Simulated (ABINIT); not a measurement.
# Mg2Si (Fm-3m): a self-consistent loop beyond G0W0, cycle by cycle

Aim: iterate the self-energy on Mg2Si (Fm-3m) and follow the gap from cycle to cycle.

Method: LDA and many-body steps on it, plane waves, in ABINIT 10.8.3.

## Step 1: Starting point

Symmetry: Fm-3m, No. 225, cubic system. The conventional cell has a = 6.350 Å, b = 6.350 Å, c = 6.350 Å, α = 90.00°, β = 90.00°, γ = 90.00°. Nearest to Mg lie 4 Si at 2.75 Å. Si has 8 Mg at 2.75 Å nearest. Farther neighbours are not listed.

The cell and positions come from the Crystallography Open Database and are kept as given unless a step says otherwise.

## Step 2: Empty states on the mesh, 4×4×4 mesh, 328 bands

This step: ABINIT 10.8.3; DFT, LDA, plane waves, norm-conserving pseudopotentials.

The sums over transitions need many empty states on a uniform mesh; this step solves for them.

File run.abi:

```
acell 3*1.0 Angstrom
rprim 
  -0.000000000000 3.175000000000 3.175000000000
  3.175000000000 -0.000000000000 3.175000000000
  3.175000000000 3.175000000000 -0.000000000000
ntypat 2
znucl 12 14
natom 3
typat 1 1 2
xred 
  0.250000000000 0.250000000000 0.250000000000
  0.750000000000 0.750000000000 0.750000000000
  0.000000000000 0.000000000000 0.000000000000
pp_dirpath "pseudos"
pseudos "Mg.upf, Si.upf"
ecut 38
ngkpt 4 4 4
nshiftk 1
shiftk 0 0 0
kptopt 1
chksymbreak 0
irdden 1
istwfk *1
nband 328
prtvol 0
optdriver 6
gwr_task "HDIAGO"
paral_kgb 0
occopt 1
indata_prefix "in"
outdata_prefix "out"
tmpdata_prefix "tmp"
```

Launch:

```
OMP_NUM_THREADS=1 mpirun -n 4 abinit run.abi > log
```

Log:

```text
.Version 10.8.3 of ABINIT. v10.8.2 released Aug 2026.

 Symmetries : space group Fm -3 m (#225); Bravais cF (face-center cubic)
[... echo of the input left out ...]
== DATASET  1 ==================================================================
-   mpi_nproc: 4, omp_nthreads: 1 (-1 if OMP is not activated)

--- !DatasetInfo
iteration_state: {dtset: 1, }
dimensions: {natom: 3, nkpt: 8, mband: 328, nsppol: 1, nspinor: 1, nspden: 1, mpw: 4909, }
cutoff_energies: {ecut:  38.0, pawecutdg:  -1.0, }
[...]
Indirect band gap semiconductor
 Fundamental gap:     0.158 (eV)
   VBM:     4.116 (eV) at k: [ 0.0000E+00,  0.0000E+00,  0.0000E+00]
   CBM:     4.274 (eV) at k: [ 5.0000E-01,  5.0000E-01,  0.0000E+00]
 Direct gap:         1.713 (eV) at k: [ 0.0000E+00,  0.0000E+00,  0.0000E+00]

== END DATASET(S) ==============================================================
================================================================================

 -outvars: echo values of variables after computation  --------
           etotal      0.0000000000E+00
            nband         328
             nkpt           8
          spgroup         225
 [... the other variables as echoed above ...]

 Calculation completed.
```

Run time: 2.4 min. Hardware: 4 MPI ranks of Arm Neoverse V1, shared host; peak memory 5.3 GiB.

This step gave:

| Property | Result |
| --- | --- |
| gap | 0.1581 eV |
| k of the valence top | 0, 0, 0 |
| k of the conduction bottom | 0.5, 0.5, 0 |
| least direct gap | 1.713 eV |
| k points computed | 8 |
| lowest point of the top converged band, above the valence top | 152.6512 eV |

On this mesh the gap is 0.158 eV.

The density comes from a self-consistent run that is not shown.

## Step 3: Screening, 4×4×4 mesh, 320 bands, screening to 244.9 eV

The RPA dielectric matrix is built and inverted for each q.

This step: RPA screening on LDA, plane waves, norm-conserving pseudopotentials.

Edit run.abi of step 2 so:

```diff
@@ -21,10 +21,11 @@
 chksymbreak 0
-irdden 1
 istwfk *1
-nband 328
-prtvol 0
-optdriver 6
-gwr_task "HDIAGO"
-paral_kgb 0
 occopt 1
+irdwfk 1
+optdriver 3
+nband 320
+ecuteps 9
+inclvkb 2
+awtr 1
+symchi 1
 indata_prefix "in"
```

Log:

```text
.Version 10.8.3 of ABINIT. v10.8.2 released Aug 2026.

 Symmetries : space group Fm -3 m (#225); Bravais cF (face-center cubic)
[... echo of the input left out ...]
== DATASET  1 ==================================================================
-   mpi_nproc: 4, omp_nthreads: 1 (-1 if OMP is not activated)

--- !DatasetInfo
iteration_state: {dtset: 1, }
dimensions: {natom: 3, nkpt: 8, mband: 320, nsppol: 1, nspinor: 1, nspden: 1, mpw: 4909, }
cutoff_energies: {ecut:  38.0, pawecutdg:  -1.0, }
electrons: {nelect:   2.40000000E+01, charge:   0.00000000E+00, occopt:   1.00000000E+00, tsmear:   1.00000000E-02, }

 SCREENING: Calculation of the susceptibility and dielectric matrices

 Based on a program developped by R.W. Godby, V. Olevano, G. Onida, and L. Reining.
 Incorporated in ABINIT by V. Olevano, G.-M. Rignanese, and M. Torrent.
.Using double precision arithmetic ; gwpc =  8

[... cell and pseudopotentials left out ...]
--------------------------------------------------------------------------------

 ==== K-mesh for the wavefunctions ====
 Number of points in the irreducible wedge :     8
[... list of points left out ...]
 Together with 48 symmetry operations and time-reversal symmetry
 yields    64 points in the full Brillouin Zone.

 ==== Q-mesh for the screening function ====
 Number of points in the irreducible wedge :     8
[... list of points left out ...]
 Together with 48 symmetry operations and time-reversal symmetry
 yields    64 points in the full Brillouin Zone.

 setmesh: FFT mesh size selected  =    36x   36x   36
          total number of points  =        46656

 vcoul_init : cutoff-mode = AUXILIARY_FUNCTION
 q-points for optical limit:   1
     1)      0.000010    0.000020    0.000030

- screening: taking advantage of time-reversal symmetry
- Maximum band index for partially occupied states nbvw = 12
- Remaining bands to be divided among processors   nbcw = 308
- Number of bands treated by each node ~77

 Number of electrons calculated from density =   24.0000; Expected =   24.0000
 average of density, n =  0.055559
 r_s =    1.6257
 omega_plasma =   22.7370 [eV]

 calculating chi0 at frequencies [eV] :
  1    0.000000E+00    0.000000E+00
  2    0.000000E+00    2.273696E+01

--------------------------------------------------------------------------------
  q-point number  1        q = ( 0.000000, 0.000000, 0.000000) [r.l.u.]
--------------------------------------------------------------------------------
[... chi0 elements left out ...]
 For q-point:  0.000010 0.000020 0.000030
  dielectric constant =  30.8937
  dielectric constant without local fields =  35.1127

  Average fulfillment of the sum rule on Im[epsilon] for q-point    1 :     80.30  [%]
[... wings left out ...]
  q-point number  2        q = ( 0.250000, 0.000000, 0.000000) [r.l.u.]
--------------------------------------------------------------------------------
[... chi0 elements left out ...]
  Average fulfillment of the sum rule on Im[epsilon] for q-point    2 :     85.32  [%]

 [... 6 further q-points ...]
```

Wall time 4 min (4 MPI ranks); peak memory 2.8 GiB.

This step gave:

```
ε∞ with local fields, on this mesh, along the program's q direction : 30.89
the same without local fields                                       : 35.11
plasma frequency                                                    : 22.74 eV
plane waves in the screening matrix                                 : 537
```

Local fields lower ε∞ by 12 %.

## Step 4: G0W0

The self-energy is evaluated for the states that the input lists, and the levels follow from it, in one-shot runs by the linearised quasiparticle equation.

This step: G0W0 on LDA, plane waves, norm-conserving pseudopotentials.

Edit run.abi of step 3 so:

```diff
@@ -24,8 +24,19 @@
 irdwfk 1
-optdriver 3
+optdriver 4
 nband 320
+gwcalctyp 0
+ecutsigx 38
+symsigma 1
+nkptgw 3
+kptgw 
+  0.0000000000 0.0000000000 0.0000000000
+  0.5000000000 0.5000000000 0.0000000000
+  0.5000000000 0.0000000000 0.0000000000
+bdgw 
+  10 16
+  11 14
+  11 15
 ecuteps 9
-inclvkb 2
-awtr 1
-symchi 1
+irdscr 1
+ppmodel 1
 indata_prefix "in"
```

Log:

```text
.Version 10.8.3 of ABINIT. v10.8.2 released Aug 2026.

 Symmetries : space group Fm -3 m (#225); Bravais cF (face-center cubic)
[... echo of the input left out ...]
== DATASET  1 ==================================================================
-   mpi_nproc: 4, omp_nthreads: 1 (-1 if OMP is not activated)

--- !DatasetInfo
iteration_state: {dtset: 1, }
dimensions: {natom: 3, nkpt: 8, mband: 320, nsppol: 1, nspinor: 1, nspden: 1, mpw: 4909, }
cutoff_energies: {ecut:  38.0, pawecutdg:  -1.0, }
electrons: {nelect:   2.40000000E+01, charge:   0.00000000E+00, occopt:   1.00000000E+00, tsmear:   1.00000000E-02, }

 SIGMA: Calculation of the GW corrections

 Based on a program developped by R.W. Godby, V. Olevano, G. Onida, and L. Reining.
 Incorporated in ABINIT by V. Olevano, G.-M. Rignanese, and M. Torrent.
.Using double precision arithmetic ; gwpc =  8

[... cell and pseudopotentials left out ...]
--------------------------------------------------------------------------------

 ==== K-mesh for the wavefunctions ====
 Number of points in the irreducible wedge :     8
[... list of points left out ...]
 Together with 48 symmetry operations and time-reversal symmetry
 yields    64 points in the full Brillouin Zone.

 ==== Q-mesh for screening function ====
 Number of points in the irreducible wedge :     8
[... list of points left out ...]
 Together with 48 symmetry operations and time-reversal symmetry
 yields    64 points in the full Brillouin Zone.

 vcoul_init : cutoff-mode = AUXILIARY_FUNCTION
 q-points for optical limit:   1
     1)      0.000010    0.000020    0.000030
 setmesh: FFT mesh size selected  =    48x   48x   48
          total number of points  =       110592

 Number of electrons calculated from density =   24.0000; Expected =   24.0000
 average of density, n =  0.055559
 r_s =    1.6257
 omega_plasma =   22.7370 [eV]

 === KS Band Gaps ===
  >>>> For spin  1
   Minimum direct gap =   1.7134 [eV], located at k-point      :   0.0000  0.0000  0.0000
   Fundamental gap    =   0.1581 [eV], Top of valence bands at :   0.0000  0.0000  0.0000
                                       Bottom of conduction at :   0.5000  0.5000  0.0000
 SIGMA fundamental parameters:
 PLASMON POLE MODEL  1
 number of plane-waves for SigmaX                 4909
 number of plane-waves for SigmaC and W            537
 number of plane-waves for wavefunctions          4909
 number of bands                                   320
 number of independent spin polarizations            1
 number of spinorial components                      1
 number of k-points in IBZ                           8
 number of q-points in IBZ                           8
 number of symmetry operations                      48
 number of k-points in BZ                           64
 number of q-points in BZ                           64
 number of frequencies for dSigma/dE                 9
 frequency step for dSigma/dE [eV]                0.25
 number of omega for Sigma on real axis              0
 max omega for Sigma on real axis  [eV]           0.00
 zcut for avoiding poles [eV]                     0.10

 EPSILON^-1 parameters (SCR file):
 dimension of the eps^-1 matrix on file            537
 dimension of the eps^-1 matrix used               537
 number of plane-waves for wavefunctions          4909
 number of bands                                   320
 number of q-points in IBZ                           8
 number of frequencies                               2
 number of real frequencies                          1
 number of imag frequencies                          1

 matrix elements of self-energy operator (all in [eV])

 Perturbative Calculation

--- !SelfEnergy_ee
iteration_state: {dtset: 1, }
kpoint     : [   0.000,    0.000,    0.000, ]
spin       : 1
KS_gap     :    1.713
QP_gap     :    2.265
Delta_QP_KS:    0.552
data: !SigmaeeData |
     Band     E0 <VxcDFT>   SigX SigC(E0)      Z dSigC/dE  Sig(E)    E-E0       E
       10   4.116 -10.093 -11.346   0.420   0.753  -0.328 -10.720  -0.627   3.488
       11   4.116 -10.093 -11.346   0.420   0.753  -0.328 -10.720  -0.627   3.488
       12   4.116 -10.093 -11.346   0.420   0.753  -0.328 -10.720  -0.627   3.488
       13   5.829  -9.450  -5.237  -4.312   0.763  -0.311  -9.526  -0.076   5.753
       14   6.620  -9.732  -5.448  -4.033   0.765  -0.307  -9.540   0.192   6.812
       15   6.620  -9.732  -5.448  -4.033   0.765  -0.307  -9.540   0.192   6.812
[...]
--- !SelfEnergy_ee
iteration_state: {dtset: 1, }
kpoint     : [   0.500,    0.500,    0.000, ]
spin       : 1
KS_gap     :    2.115
QP_gap     :    2.609
Delta_QP_KS:    0.494
data: !SigmaeeData |
     Band     E0 <VxcDFT>   SigX SigC(E0)      Z dSigC/dE  Sig(E)    E-E0       E
[...]
--- !SelfEnergy_ee
iteration_state: {dtset: 1, }
kpoint     : [   0.500,    0.000,    0.000, ]
spin       : 1
KS_gap     :    1.833
QP_gap     :    2.518
Delta_QP_KS:    0.685
data: !SigmaeeData |
     Band     E0 <VxcDFT>   SigX SigC(E0)      Z dSigC/dE  Sig(E)    E-E0       E
[...]
13   5.239  -9.984  -5.926  -3.926   0.765  -0.308  -9.884   0.100   5.339
       14   6.629  -9.011  -4.728  -4.131   0.766  -0.306  -8.895   0.116   6.745
       15   6.629  -9.011  -4.728  -4.131   0.766  -0.306  -8.895   0.116   6.745

== END DATASET(S) ==============================================================
================================================================================

 -outvars: echo values of variables after computation  --------
           etotal      0.0000000000E+00
            nband         320
             nkpt           8
          spgroup         225
 [... the other variables as echoed above ...]

 Calculation completed.
```

It took 3.2 min on 4 MPI ranks; peak memory 3.1 GiB; 13 min of CPU time.

This step gave:

```yaml
g0w0_gap_on_the_points_computed: 0.7210 eV
starting_gap_on_the_mesh: 0.1581 eV
k_of_the_valence_top: 0, 0, 0
k_of_the_conduction_bottom: 0.5, 0.5, 0
z_at_the_valence_top: 0.753
z_at_the_conduction_bottom: 0.776
least_direct_g0w0_gap_on_the_computed_points: 2.265 eV
```

The gap on the mesh goes from 0.16 eV to 0.72 eV, a correction of +0.56 eV.

## Step 5: evGW0, cycle 1

This step: evGW0 on LDA, plane waves, norm-conserving pseudopotentials.

Edit run.abi of step 4 so:

```diff
@@ -26,14 +26,24 @@
 nband 320
-gwcalctyp 0
+gwcalctyp 10
 ecutsigx 38
 symsigma 1
-nkptgw 3
+nkptgw 8
 kptgw 
   0.0000000000 0.0000000000 0.0000000000
+  0.2500000000 0.0000000000 0.0000000000
+  0.5000000000 0.0000000000 0.0000000000
+  0.2500000000 0.2500000000 0.0000000000
+  0.5000000000 0.2500000000 0.0000000000
+  -0.2500000000 0.2500000000 0.0000000000
   0.5000000000 0.5000000000 0.0000000000
-  0.5000000000 0.0000000000 0.0000000000
+  -0.2500000000 0.5000000000 0.2500000000
 bdgw 
-  10 16
-  11 14
-  11 15
+  9 16
+  9 16
+  9 16
+  9 16
+  9 16
+  9 16
+  9 16
+  9 16
 ecuteps 9
```

Log:

```text
.Version 10.8.3 of ABINIT. v10.8.2 released Aug 2026.

 Symmetries : space group Fm -3 m (#225); Bravais cF (face-center cubic)
[... echo of the input left out ...]
== DATASET  1 ==================================================================
-   mpi_nproc: 4, omp_nthreads: 1 (-1 if OMP is not activated)

--- !DatasetInfo
iteration_state: {dtset: 1, }
dimensions: {natom: 3, nkpt: 8, mband: 320, nsppol: 1, nspinor: 1, nspden: 1, mpw: 4909, }
cutoff_energies: {ecut:  38.0, pawecutdg:  -1.0, }
electrons: {nelect:   2.40000000E+01, charge:   0.00000000E+00, occopt:   1.00000000E+00, tsmear:   1.00000000E-02, }

 SIGMA: Calculation of the GW corrections

 Based on a program developped by R.W. Godby, V. Olevano, G. Onida, and L. Reining.
 Incorporated in ABINIT by V. Olevano, G.-M. Rignanese, and M. Torrent.
.Using double precision arithmetic ; gwpc =  8

[... cell and pseudopotentials left out ...]
--------------------------------------------------------------------------------

 ==== K-mesh for the wavefunctions ====
 Number of points in the irreducible wedge :     8
[... list of points left out ...]
 Together with 48 symmetry operations and time-reversal symmetry
 yields    64 points in the full Brillouin Zone.

 ==== Q-mesh for screening function ====
 Number of points in the irreducible wedge :     8
[... list of points left out ...]
 Together with 48 symmetry operations and time-reversal symmetry
 yields    64 points in the full Brillouin Zone.

 vcoul_init : cutoff-mode = AUXILIARY_FUNCTION
 q-points for optical limit:   1
     1)      0.000010    0.000020    0.000030
 setmesh: FFT mesh size selected  =    48x   48x   48
          total number of points  =       110592

 Number of electrons calculated from density =   24.0000; Expected =   24.0000
[...]
spin       : 1
KS_gap     :    2.115
QP_gap     :    2.609
Delta_QP_KS:    0.494
data: !SigmaeeData |
     Band     E_DFT   <VxcDFT>   E(N-1)  <Hhartree>   SigX  SigC[E(N-1)]    Z     dSigC/dE  Sig[E(N)]  DeltaE  E(N)_pert E(N)_diago
[...]
--- !SelfEnergy_ee
iteration_state: {dtset: 1, }
kpoint     : [  -0.250,    0.500,    0.250, ]
spin       : 1
KS_gap     :    5.320
QP_gap     :    5.634
Delta_QP_KS:    0.314
data: !SigmaeeData |
     Band     E_DFT   <VxcDFT>   E(N-1)  <Hhartree>   SigX  SigC[E(N-1)]    Z     dSigC/dE  Sig[E(N)]  DeltaE  E(N)_pert E(N)_diago
[...]
15     7.598    -9.989     7.598    17.587    -5.308    -4.518     0.751    -0.332    -9.866     0.123     7.721     7.762
       16     7.945    -8.900     7.945    16.845    -4.071    -4.772     0.754    -0.327    -8.856     0.043     7.988     8.003

 New Fermi energy :        1.373050E-01 Ha ,    3.736260E+00 eV

 === QP Band Gaps ===
  >>>> For spin  1
   Minimum direct gap =   2.4470 [eV], located at k-point      :   0.0000  0.0000  0.0000
   Fundamental gap    =   0.9072 [eV], Top of valence bands at :   0.0000  0.0000  0.0000
                                       Bottom of conduction at :   0.5000  0.5000  0.0000

 writing QP data on file : out_QPS

 Convergence of QP corrections
 >>>>> For spin  1 <<<<<
.  kptgw no:  1; Maximum DeltaE = (   0.000   0.000) for band index:  3
.  kptgw no:  2; Maximum DeltaE = (  -0.627  -0.000) for band index:  3
.  kptgw no:  3; Maximum DeltaE = (  -0.583  -0.000) for band index:  3
[...]
.  kptgw no:  7; Maximum DeltaE = (  -0.483   0.000) for band index:  3
.  kptgw no:  8; Maximum DeltaE = (  -0.559   0.000) for band index:  4

== END DATASET(S) ==============================================================
================================================================================

 -outvars: echo values of variables after computation  --------
           etotal      0.0000000000E+00
            nband         320
             nkpt           8
          spgroup         225
 [... the other variables as echoed above ...]

 Calculation completed.
```

Wall time 22 min (4 MPI ranks); peak memory 3.3 GiB; 88 min of CPU time.

This step gave:

```
quasiparticle gap on the mesh                         : 0.9070 eV
gap of the density functional on the mesh             : 0.1581 eV
k of the valence top                                  : 0, 0, 0
k of the conduction bottom                            : 0.5, 0.5, 0
Z at the valence top                                  : 0.753
Z at the conduction bottom                            : 0.776
least direct quasiparticle gap on the computed points : 2.447 eV
```

Against G0W0 in ABINIT (4×4×4 mesh, 320 bands, screening to 244.9 eV, Godby-Needs plasmon pole), the gap moves by +0.186 eV. This first cycle still uses the starting levels; it takes the full correction, at all points of the mesh, and its linearised value is 0.721 eV.

## Step 6: evGW0, cycle 2

The corrected levels of the last cycle go back in.

Edit run.abi of step 5 so:

```diff
@@ -51,2 +51,3 @@
 ppmodel 1
+irdqps 1
 indata_prefix "in"
```

Log:

```text
.Version 10.8.3 of ABINIT. v10.8.2 released Aug 2026.

 Symmetries : space group Fm -3 m (#225); Bravais cF (face-center cubic)
[... echo of the input left out ...]
== DATASET  1 ==================================================================
-   mpi_nproc: 4, omp_nthreads: 1 (-1 if OMP is not activated)

--- !DatasetInfo
iteration_state: {dtset: 1, }
dimensions: {natom: 3, nkpt: 8, mband: 320, nsppol: 1, nspinor: 1, nspden: 1, mpw: 4909, }
cutoff_energies: {ecut:  38.0, pawecutdg:  -1.0, }
[...]
.  kptgw no:  3; Maximum DeltaE = (   0.074   0.000) for band index:  3
[...]
.  kptgw no:  7; Maximum DeltaE = (  -0.027   0.002) for band index:  7
.  kptgw no:  8; Maximum DeltaE = (   0.064   0.000) for band index:  4

== END DATASET(S) ==============================================================
================================================================================

 -outvars: echo values of variables after computation  --------
           etotal      0.0000000000E+00
            nband         320
             nkpt           8
          spgroup         225
 [... the other variables as echoed above ...]

 Calculation completed.
```

Elapsed: 22 min, on 4 MPI ranks; peak memory 3.3 GiB.

This step gave:

| Property | Result |
| --- | --- |
| quasiparticle gap on the mesh | 0.7800 eV |
| gap of the density functional on the mesh | 0.1581 eV |
| k of the valence top | 0, 0, 0 |
| k of the conduction bottom | 0.5, 0.5, 0 |
| least direct quasiparticle gap on the computed points | 2.332 eV |

Against the cycle before, the gap moves by −0.127 eV.

[end of part 1 of 2]

[Paths, hosts, dates, memory and timing lines, banners, echoed tables and standing remarks are left out of the program output.]

[Logs are printed without paths, hosts, clocks, repeated set-up lines and the standing remarks that a program may print on its own settings, such as how far it seeks lower states.]

[Runs of the session that timed out or met a known fault of the program may be left out.]

[Hosts, paths, dates, database ids (printed as entryN), source tags and the programs' standing remarks are cut or masked in the printed files.]

[G0W0 gaps are taken among the corrected bands and points alone; a level outside them can change the order at an edge.]

[Where the unnamed code stands beside ABINIT at settings called matched, ABINIT's density can come from a denser mesh and the files from another edition; pairs whose starting gaps differed by over 0.03 eV were left out, so agreement reads better than it is.]
